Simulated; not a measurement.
**VCl2O: parallel and opposed starts**

Aim: find out whether VCl2O carries moments, and which collinear order costs least.

Program: an electronic-structure code. Level of theory: PBEsol with U = 3.2 eV on V d; plane-wave spin-polarised DFT, collinear, PAW, self-consistent single point; PAW set soft_1. Results are calculated unless marked as measured.

### 1. The starting structure

It takes space group Immm (No. 71, orthorhombic). Conventional cell: a = 3.518 Å, b = 3.642 Å, c = 13.089 Å, α = 90.00°, β = 90.00°, γ = 90.00°. V has 2 O at 1.82 Å and 4 Cl at 2.42 Å nearest. Nearest to Cl lie 2 V at 2.42 Å. O has 2 V at 1.82 Å nearest. Farther neighbours and most contacts between anions are not listed.

### 2. Order 1, typed as ferro +

A self-consistent run from these starting moments shows which magnetic state they lead to.

All moments start parallel, the simplest order.

input.yaml reads:

```yaml
crystal:
  lattice:
    - [-1.758944, 1.82108, 6.544549]
    - [1.758944, -1.82108, 6.544549]
    - [1.758944, 1.82108, -6.544549]
  atoms:
    - { symbol: V, position: [0.5, 0.0, 0.5], spin: 2.0 }
    - { symbol: Cl, position: [0.627182, 0.627182, 0.0] }
    - { symbol: Cl, position: [0.372818, 0.372818, 0.0] }
    - { symbol: O, position: [0.0, 0.0, 0.0] }
magnetization:
  spin_polarized: true
kpoints:
  mp_grid: { grid: [10, 10, 10] }
hamiltonian:
  xc: pbesol
  hubbard:
    sites: [{ species: V, l: d, u_eff: 3.2 }]
    projectors: ortho-atomic
  pseudopotentials: { kind: paw, paw: { folder: soft_1 }, xc_functional: pbe }
scf:
  occupations: { method: fermi_dirac, width: 0.05 }
checkpoint:
  write: ground.run
  compress: false
  write_wavefunctions: false
  write_every: 100000
```

Command:

```bash
> dft run input.yaml --threads 4 --pin off --max-ram 8192MiB --backend cpu --events-out ev --progress --plain --runs-dir out
```

Numbers of over 12 decimals in the logs are rounded to 6 here.

Output:

```text
basis.fft_grid_basis auto: the FFT boxes are laid along the combinations [[1, 0, 1], [0, 1, 1], [0, 0, 1]] of the cell's own vectors, 3.642, 3.518 and 7.017 Å long. The dense box has 25×24×48 points. Along the cell's own vectors, as sized, it would have 48×48×48, 3.84 times as many. Of the 8 symmetry operations that the crystal satisfies within crystal.symmetry.tolerance (time reversal apart; of a slab, those that ke [...]
Engine: dft, aarch64-unknown-linux-gnu
Pseudopotentials: kind: paw
Pseudopotential: V, paw, valence charge 13, recommended cutoff 420 eV (normal), soft_1/V.paw
Pseudopotential: Cl, paw, valence charge 7, recommended cutoff 420 eV (normal), soft_1/Cl.paw
Pseudopotential: O, paw, valence charge 6, recommended cutoff 420 eV (normal), soft_1/O.paw
Functional definition: PBEsol
  exchange = pbesol_x
  correlation = pbesol_c
Crystal: 4 atoms, lattice volume = 83.853 Å³
Basis set: ecut = 420 eV, 1639 PW (Γ), FFT grids on a1+a3, a2+a3, a3
Bands: 22, of which v1, the nominal top of the filled ones, is band 17 counted from 1 (16 counted from 0)
Symmetry: 8 space group operations
Space group: Immm (ITA 71), of the structure as read, at distance tolerance 4.4e-5 Å
Magnetic group: BNS 71.533 (UNI 631), of the structure as read, at distance tolerance 4.4e-5 Å
k-points: 171 of 1000
Non-local potential: V, projectors of the file, l = 0: 3, l = 1: 2, l = 2: 3, l = 3: 1
Non-local potential: Cl, projectors of the file, l = 0: 2, l = 1: 2, l = 2: 1
Non-local potential: O, projectors of the file, l = 0: 2, l = 1: 2, l = 2: 1
PAW form: soft (Blöchl's): semilocal exchange-correlation on the pseudo side does not see the compensation charge
PAW frozen core: V, regenerated for the run's functional, and the local potential with it (the file was generated under x = pbe(κ = 0.804, μ = 0.219515), c = pbe(β = 0.066725))
PAW frozen core: Cl, regenerated for the run's functional, and the local potential with it (the file was generated under x = pbe(κ = 0.804, μ = 0.219515), c = pbe(β = 0.066725))
PAW frozen core: O, regenerated for the run's functional, and the local potential with it (the file was generated under x = pbe(κ = 0.804, μ = 0.219515), c = pbe(β = 0.066725))
PAW one-centre angular grid: V, 590 points (default); XC on 64 Gauss nodes
PAW one-centre angular grid: Cl, 110 points (default); XC on 64 Gauss nodes
PAW one-centre angular grid: O, 110 points (default); XC on 64 Gauss nodes
Initial density: superposition of atomic densities (chi_scale 0.1, normalization cell, long waves kept (reshape's long-wave potential 0.12 eV rms))
Starting moments: Σ|m| = 2 μB on 1 of 4 sites
Initial wavefunctions: pseudopotential atomic-orbital guess
Functional: x = pbesol(κ = 0.804, μ = 0.123457), c = pbesol(β = 0.046)
SCF iter   1: F=—  HF=-5568.910086 eV  |F-HF|=—  |Δ(HF+E_count)|=         —  Δρ=4.42e-2 (↑4.42e-2 ↓3.93e-2)  dr2=8.88e0  dr2_m=3.60e-1  M=1.094 μB ∫|m|=2.777 μB  β_m=0.30  ethr=3.10e-3  ⟨swp⟩=6.4  Hψ=37785  notcnv=0
preconditioner: auto → Kerker (q_TF=auto, 2.336 Å⁻¹)  [metal: Δε(μ)=0.006 eV  Ē_g=9.027 eV  σ=0.050 eV  W_gap=0.03  n_scr=20 (ndim 8)  ℏωp=20.3 eV  f_vac=0.138  D(μ)=2.29/eV (n_scr^D=12)]
spin=Collinear: Kerker preconditioning applied to the charge; magnetization (m = ρ↑ − ρ↓) channel mixes plain (no charge-response kernel on spin).
SCF iter   2: F=—  HF=-5568.582975 eV  |F-HF|=—  |Δ(HF+E_count)|=   3.27e-1  Δρ=3.32e-2 (↑3.32e-2 ↓2.28e-2)  dr2=1.28e0  dr2_m=4.02e-1  M=1.000 μB ∫|m|=2.133 μB  β_m=0.30  ethr=3.10e-3  ⟨swp⟩=3.9  Hψ=17965  notcnv=0  defer=220
SCF iter   3: F=—  HF=-5568.662635 eV  |F-HF|=—  |Δ(HF+E_count)|=   7.97e-2  Δρ=2.21e-2 (↑2.21e-2 ↓1.71e-2)  dr2=7.63e-1  dr2_m=2.05e-1  M=1.000 μB ∫|m|=2.181 μB  β_m=0.30  ethr=3.10e-3  ⟨swp⟩=2.0  Hψ=9183  notcnv=0  defer=220
SCF iter   4: F=—  HF=-5568.656560 eV  |F-HF|=—  |Δ(HF+E_count)|=   6.08e-3  Δρ=1.38e-2 (↑1.38e-2 ↓1.28e-2)  dr2=1.89e-1  dr2_m=1.20e-1  M=1.000 μB ∫|m|=2.104 μB  β_m=0.30  ethr=2.31e-3  ⟨swp⟩=2.3  Hψ=12002  notcnv=0  defer=250
SCF iter   5: F=—  HF=-5568.719236 eV  |F-HF|=—  |Δ(HF+E_count)|=   6.27e-2  Δρ=1.22e-2 (↑1.22e-2 ↓1.02e-2)  dr2=6.73e-2  dr2_m=8.63e-2  M=1.000 μB ∫|m|=1.973 μB  β_m=0.30  ethr=5.72e-4  ⟨swp⟩=2.4  Hψ=11161  notcnv=0  defer=250
SCF iter   6: F=—  HF=-5568.771848 eV  |F-HF|=—  |Δ(HF+E_count)|=   5.26e-2  Δρ=9.22e-3 (↑6.20e-3 ↓9.22e-3)  dr2=4.08e-2  dr2_m=4.12e-2  M=1.000 μB ∫|m|=1.970 μB  β_m=1.00  ethr=2.04e-4  ⟨swp⟩=2.3  Hψ=12220  notcnv=0  defer=250
SCF iter   7: F=—  HF=-5568.806551 eV  |F-HF|=—  |Δ(HF+E_count)|=   3.47e-2  Δρ=2.60e-3 (↑1.58e-3 ↓2.60e-3)  dr2=9.78e-3  dr2_m=2.21e-3  M=1.000 μB ∫|m|=1.889 μB  β_m=0.30  ethr=1.24e-4  ⟨swp⟩=3.0  Hψ=15630  notcnv=0  defer=265
SCF iter   8: F=—  HF=-5568.828179 eV  |F-HF|=—  |Δ(HF+E_count)|=   2.16e-2  Δρ=2.31e-3 (↑2.23e-3 ↓2.31e-3)  dr2=2.94e-3  dr2_m=3.44e-3  M=1.000 μB ∫|m|=1.839 μB  β_m=0.30  ethr=2.96e-5  ⟨swp⟩=2.3  Hψ=12969  notcnv=0  defer=265
Mixer restart at iter 8: flushing history
spin-set hold released at iteration 8 (site moments contracting): the magnetisation degrees of freedom join the quasi-Newton model from the next iteration; the mixer history was flushed
SCF iter   9: F=—  HF=-5568.839225 eV  |F-HF|=—  |Δ(HF+E_count)|=   1.10e-2  Δρ=2.97e-3 (↑2.97e-3 ↓1.92e-3)  dr2=3.65e-3  dr2_m=4.36e-3  M=1.000 μB ∫|m|=1.794 μB  β_m=0.65  ethr=8.92e-6  ⟨swp⟩=1.0  Hψ=8159  notcnv=0  defer=265
SCF iter  10: F=—  HF=-5568.858887 eV  |F-HF|=—  |Δ(HF+E_count)|=   1.97e-2  Δρ=3.45e-3 (↑8.75e-4 ↓3.45e-3)  dr2=1.35e-2  dr2_m=1.55e-3  M=1.000 μB ∫|m|=1.688 μB  β_m=0.63  ethr=8.92e-6  ⟨swp⟩=2.2  Hψ=14598  notcnv=0  defer=265
SCF iter  11: F=—  HF=-5568.860360 eV  |F-HF|=—  |Δ(HF+E_count)|=   1.47e-3  Δρ=1.82e-3 (↑1.82e-3 ↓1.12e-3)  dr2=7.32e-4  dr2_m=1.62e-3  M=1.000 μB ∫|m|=1.597 μB  β_m=0.81  ethr=8.92e-6  ⟨swp⟩=2.0  Hψ=15480  notcnv=0  defer=266
SCF iter  12: F=—  HF=-5568.861664 eV  |F-HF|=—  |Δ(HF+E_count)|=   1.30e-3  Δρ=3.85e-4 (↑3.42e-4 ↓3.85e-4)  dr2=2.38e-5  dr2_m=9.78e-5  M=1.000 μB ∫|m|=1.544 μB  β_m=0.91  ethr=2.22e-6  ⟨swp⟩=2.0  Hψ=11656  notcnv=0  defer=266
SCF iter  13: F=—  HF=-5568.861784 eV  |F-HF|=—  |Δ(HF+E_count)|=   1.20e-4  Δρ=1.29e-4 (↑1.29e-4 ↓8.73e-5)  dr2=1.94e-5  dr2_m=5.11e-6  M=1.000 μB ∫|m|=1.524 μB  β_m=0.95  ethr=7.22e-8  ⟨swp⟩=2.4  Hψ=13458  notcnv=0  defer=266
SCF iter  14: F=—  HF=-5568.861789 eV  |F-HF|=—  |Δ(HF+E_count)|=   4.69e-6  Δρ=6.62e-5 (↑6.62e-5 ↓2.99e-5)  dr2=8.37e-6  dr2_m=3.74e-7  M=1.000 μB ∫|m|=1.521 μB  β_m=0.84  ethr=5.88e-8  ⟨swp⟩=2.2  Hψ=12639  notcnv=0  defer=266
SCF iter  15: F=—  HF=-5568.861788 eV  |F-HF|=—  |Δ(HF+E_count)|=   1.04e-6  Δρ=8.34e-6 (↑8.34e-6 ↓7.89e-6)  dr2=6.83e-7  dr2_m=2.00e-8  M=1.000 μB ∫|m|=1.521 μB  β_m=0.92  ethr=2.54e-8  ⟨swp⟩=2.2  Hψ=11056  notcnv=0  defer=266
SCF iter  16: F=—  HF=-5568.861788 eV  |F-HF|=—  |Δ(HF+E_count)|=   5.82e-8  Δρ=8.03e-6 (↑8.03e-6 ↓3.73e-6)  dr2=2.45e-7  dr2_m=9.89e-9  M=1.000 μB ∫|m|=1.520 μB  β_m=0.96  ethr=2.07e-9  ⟨swp⟩=2.3  Hψ=10664  notcnv=0  defer=266
SCF iter  17: F=-5568.861788 eV  HF=-5568.861788 eV  |F-HF|=4.14e-9  |Δ(HF+E_count)|=   3.45e-8  Δρ=2.98e-6 (↑2.98e-6 ↓1.64e-6)  dr2=3.17e-8  dr2_m=1.03e-9  M=1.000 μB ∫|m|=1.520 μB  ethr=3.03e-10  ⟨swp⟩=2.2  Hψ=14611  notcnv=0
SCF 1 converged in 17 iterations: F = -5568.861788 eV  dr2 = 3.17e-8
  greatest PAW one-centre occupation: 1.000 electrons in one spin orbital (limit 2), on the V atom at site 0 (counted from 0), in its partial waves of l = 0
SCF converged after 17 iterations
Magnetization: 1.0000 μB (17.0000 up, 16.0000 down)
Absolute magnetization: 1.5207 μB (∫|ρ↑−ρ↓|, with the PAW one-centre terms)
Spin contamination: 0.0411 ħ² per cell (⟨S²⟩ above its minimum at these occupations)
Per-site moments (μB) at R_I (Å): [(0.873512, 0.7511955), (-0.036324, 0.998991), (-0.036324, 0.998991), (-0.144256, 0.7511955)]
Free energy (F): -5568.861788 eV
Harris-Foulkes:  -5568.861788 eV  (|F-HF|=4.14e-9)
Internal energy: -5568.861781 eV  (E = F + TS)
E sigma→0 (E₀):  -5568.861785 eV
Entropy (-TS):   -0.000006 eV (-0.002 meV/atom)
Fermi energy:    3.042706 eV
--- Per-component energies (eV) ---
  E_band       = -400.439419
  E_kinetic    = 761.590319
  E_local      = -3496.852216  (includes V_loc(G=0)·N_el)
  E_nonlocal   = 193.684089
  E_hartree    = 1430.527757
  E_xc         = -394.977415
  E_vxc        = -464.175193  (∫ρ·V_xc dr)
  E_hubbard    = 2.598995  (on-site DFT+U / exact-exchange correction)
  E_vhub       = 0.017068  (the Hubbard potential's part of the band-sum identity)
  E_paw        = -2535.713881  (= ΣΔE_a)
  E_vpaw       = -255.759653  (= ΣTr[D̂ρ^β])
  E_aug_tail   = 0.001872  (compensation charges beyond the density's cutoff)
  E_ewald      = -1530.063133
  E_core_change = 0.341832  (= ΣΔE_core)
  E_smearing   = -0.000006  (= −TS)
  E_closure    = 0.000000  (closes the sum)
  Σ components = -5568.861788   (vs F -5568.861788, Δ=0.00e0)
Occupation matrices written to <dir>
```

Elapsed: 21 s, on 4 threads of Arm Neoverse N1, shared host; peak memory 0.78 GiB.

The column dr2 measures how far the density is from self-consistency, as an energy; F and HF (Harris–Foulkes) agree once it is small.

Site moment by atom:

```
atom  site moment (μB)
  V1             0.874
 Cl2            -0.036
 Cl3            -0.036
  O4            -0.144
```

The run ends ferromagnetic, with moments up to 0.874 μB.

### 3. Run 2 (antiferro q=(0,0,1/2) +−)

Wavevectors q are in fractions of the reciprocal vectors of the first cell as typed.

Now an order with opposed moments, at the same cutoff and smearing.

The shells start from the occupation matrices of the lowest run so far, in the hope that the orders share one orbital state.

The cell is doubled to 8 atoms to hold this order.

input.yaml reads:

```yaml
crystal:
  lattice:
    - [-1.758944, 1.82108, 6.544549]
    - [1.758944, -1.82108, 6.544549]
    - [3.517888, 3.64216, -13.089098]
  atoms:
    - { symbol: V, position: [0.5, 0.0, 0.25], spin: 2.0 }
    - { symbol: V, position: [0.5, 0.0, 0.75], spin: -2.0 }
    - { symbol: Cl, position: [0.627182, 0.627182, 0.0] }
    - { symbol: Cl, position: [0.627182, 0.627182, 0.5] }
    - { symbol: Cl, position: [0.372818, 0.372818, 0.0] }
    - { symbol: Cl, position: [0.372818, 0.372818, 0.5] }
    - { symbol: O, position: [0.0, 0.0, 0.0] }
    - { symbol: O, position: [0.0, 0.0, 0.5] }
magnetization:
  spin_polarized: true
kpoints:
  mp_grid: { grid: [10, 10, 5] }
hamiltonian:
  xc: pbesol
  hubbard:
    occupation_matrices:
      a0_more:
        matrix:
          - [0.8406, 0.0, 0.0, -0.2701, 0.0]
          - [0.0, 0.3133, 0.0, 0.0, 0.0]
          - [0.0, 0.0, 0.2848, 0.0, 0.0]
          - [-0.2701, 0.0, 0.0, 0.5135, 0.0]
          - [0.0, 0.0, 0.0, 0.0, 0.2921]
      a0_less:
        matrix:
          - [0.1111, 0.0, 0.0, 0.104, 0.0]
          - [0.0, 0.2572, 0.0, 0.0, 0.0]
          - [0.0, 0.0, 0.1868, 0.0, 0.0]
          - [0.104, 0.0, 0.0, 0.2478, 0.0]
          - [0.0, 0.0, 0.0, 0.0, 0.1908]
    sites:
      - { site: 0, l: d, u_eff: 3.2, starting_ns: [{ spin: up, occupation_matrix: a0_more }, { spin: down, occupation_matrix: a0_less }] }
      - { site: 1, l: d, u_eff: 3.2, starting_ns: [{ spin: up, occupation_matrix: a0_less }, { spin: down, occupation_matrix: a0_more }] }
    projectors: ortho-atomic
  pseudopotentials: { kind: paw, paw: { folder: soft_1 }, xc_functional: pbe }
scf:
  occupations: { method: fermi_dirac, width: 0.05 }
  lower_state_search: "off"
checkpoint:
  write: ground.run
  compress: false
  write_wavefunctions: false
  write_every: 100000
```

Output:

```text
[...]
Crystal: 8 atoms, lattice volume = 167.707 Å³
Basis set: ecut = 420 eV, 3293 PW (Γ), FFT grids on a1+a2+a3, a2, −a1+a2
Bands: 43, of which v1, the nominal top of the filled ones, is band 33 counted from 1 (32 counted from 0)
Symmetry: 4 space group operations
[...]
k-points: 141 of 500
[...]
Starting moments: Σ|m| = 4 μB on 2 of 8 sites
Starting magnetic order: antiferromagnet; a translation exchanges its spin sublattices: spin-degenerate at every k-point
[...]
SCF iter   1: F=—  HF=-11138.419886 eV  |F-HF|=—  |Δ(HF+E_count)|=         —  Δρ=3.80e-2 (↑3.80e-2 ↓3.80e-2)  dr2=1.10e1  dr2_m=9.49e-1  M=0.000 μB ∫|m|=3.361 μB  β_m=0.30  ethr=3.10e-3  ⟨swp⟩=7.7  Hψ=25772  notcnv=0  defer=25
[...]
spin=Collinear: Resta preconditioning applied to the charge; magnetization (m = ρ↑ − ρ↓) channel mixes plain (no charge-response kernel on spin).
SCF iter   2: F=—  HF=-11137.730689 eV  |F-HF|=—  |Δ(HF+E_count)|=   6.89e-1  Δρ=3.13e-2 (↑3.13e-2 ↓3.13e-2)  dr2=1.97e0  dr2_m=1.01e0  M=0.000 μB ∫|m|=2.851 μB  β_m=0.30  ethr=3.10e-3  ⟨swp⟩=3.8  Hψ=13727  notcnv=0  defer=141
[...]
SCF iter  15: F=-11137.708583 eV  HF=-11137.708583 eV  |F-HF|=3.81e-9  |Δ(HF+E_count)|=   9.29e-8  Δρ=9.34e-7 (↑9.34e-7 ↓9.34e-7)  dr2=1.23e-8  dr2_m=3.78e-10  M=0.000 μB ∫|m|=2.556 μB  ethr=1.52e-10  ⟨swp⟩=2.0  Hψ=11280  notcnv=0
SCF 1 converged in 15 iterations: F = -11137.708583 eV  dr2 = 1.23e-8
[...]
SCF converged after 15 iterations
Magnetization: 0.0000 μB (33.0000 up, 33.0000 down)
Absolute magnetization: 2.5562 μB (∫|ρ↑−ρ↓|, with the PAW one-centre terms)
[...]
Per-site moments (μB) at R_I (Å): [(0.825485, 0.7511955), (-0.825485, 0.751195), (-1.8831964402296652e-17, 0.998991), (-2.0529166965688054e-18, 0.998991), (8.657575369956427e-17, 0.998991), (-3.264924560266408e-17, 0.998991), (-8.000528233281279e-17, 0.751195), (8.179382472551727e-17, 0.7511955)]
Free energy (F): -11137.708583 eV
[...]
Internal energy: -11137.708583 eV  (E = F + TS)
E sigma→0 (E₀):  -11137.708583 eV
Entropy (-TS):   -0.000000 eV (-0.000 meV/atom)
Fermi energy:    3.238187 eV
[...]
--- Specified on-site occupations, and those of the state reported ---
  electrons in the specified blocks: 6.4760 specified, 6.4713 found
  site 1 (l=d) ↓: largest change of an orbital's occupation 0.0141; electrons 2.2443 specified, 2.2064 found; spectral distance 0.0219
  site 0 (l=d) ↑: largest change of an orbital's occupation 0.0141; electrons 2.2443 specified, 2.2064 found; spectral distance 0.0219
[...]
Occupation matrices written to <dir>
```

Elapsed: 38 s, on 4 threads; peak memory 1.6 GiB.

Site moment by atom:

```
atom  site moment (μB)
  V1             0.825
  V2            -0.825
 Cl3             0.000
 Cl4             0.000
 Cl5             0.000
 Cl6             0.000
  O7             0.000
  O8             0.000
```

The run ends antiferromagnetic, with moments up to 0.825 μB, 1.87 meV an atom above the first run in free energy.

### 4. Start 3: antiferro q=(0,1/2,1/2) +−

The density is converged from the given moments; the state reached depends on that start.

The shells start from the occupation matrices of the lowest run so far, in the hope that the orders share one orbital state.

This order needs a doubled cell of 8 atoms.

This run holds the same structure in another cell (b 7.017 → 14.034 Å, c 14.034 → 3.518 Å, α 151.0 → 75.5°, β 149.9 → 104.5°).

input.yaml, the sections that differ from step 3:

```yaml
crystal:
  lattice:
    - [-1.758944, 1.82108, 6.544549]
    - [3.517888, -3.64216, 13.089098]
    - [3.517888, 0.0, 0.0]
  atoms:
    - { symbol: V, position: [0.5, 0.75, 0.5], spin: 2.0 }
    - { symbol: V, position: [0.5, 0.25, 0.5], spin: -2.0 }
    - { symbol: Cl, position: [0.627182, 0.313591, 0.0] }
    - { symbol: Cl, position: [0.627182, 0.813591, 0.0] }
    - { symbol: Cl, position: [0.372818, 0.186409, 0.0] }
    - { symbol: Cl, position: [0.372818, 0.686409, 0.0] }
    - { symbol: O, position: [0.0, 0.0, 0.0] }
    - { symbol: O, position: [0.0, 0.5, 0.0] }
kpoints:
  mp_grid: { grid: [10, 5, 10] }
# magnetization, hamiltonian, scf, checkpoint: as in step 3
```

Output:

```text
[...]
Crystal: 8 atoms, lattice volume = 167.707 Å³
Basis set: ecut = 420 eV, 3277 PW (Γ)
Bands: 43, of which v1, the nominal top of the filled ones, is band 33 counted from 1 (32 counted from 0)
Symmetry: 4 space group operations
[...]
k-points: 141 of 500
[...]
Starting moments: Σ|m| = 4 μB on 2 of 8 sites
[...]
Free energy (F): -11137.709470 eV
[...]
Internal energy: -11137.709470 eV  (E = F + TS)
E sigma→0 (E₀):  -11137.709470 eV
Entropy (-TS):   -0.000000 eV (-0.000 meV/atom)
Fermi energy:    3.241481 eV
[...]
--- Specified on-site occupations, and those of the state reported ---
  electrons in the specified blocks: 6.4760 specified, 6.4698 found
[...]
Occupation matrices written to <dir>
[key lines of the parts left out:]
SCF converged after 15 iterations
Magnetization: 0.0000 μB (33.0000 up, 33.0000 down)
```

Wall time 35 s (4 threads); peak memory 1.7 GiB.

Site moment by atom:

```
atom  site moment (μB)
  V1             0.840
  V2            -0.840
 Cl3             0.009
 Cl4            -0.009
 Cl5             0.009
 Cl6            -0.009
  O7             0.000
  O8             0.000
```

The run ends antiferromagnetic, with moments up to 0.840 μB, 1.76 meV an atom above the first run in free energy.

(Part 1 of 2 ends here.)

[Logs and program files are shortened in this print: banners, set-up blocks, solver, clock and traceback lines can be left out without a mark of their own.]

[Logs are printed without paths, hosts, clocks, repeated set-up lines and the standing remarks that a program may print on its own settings, such as how far it seeks lower states.]

[Hosts, paths, dates, database ids (printed as entryN), source tags and the programs' standing remarks are cut or masked in the printed files.]

[Where a cell is said to come from a database of computed structures, the database is the Materials Project.]
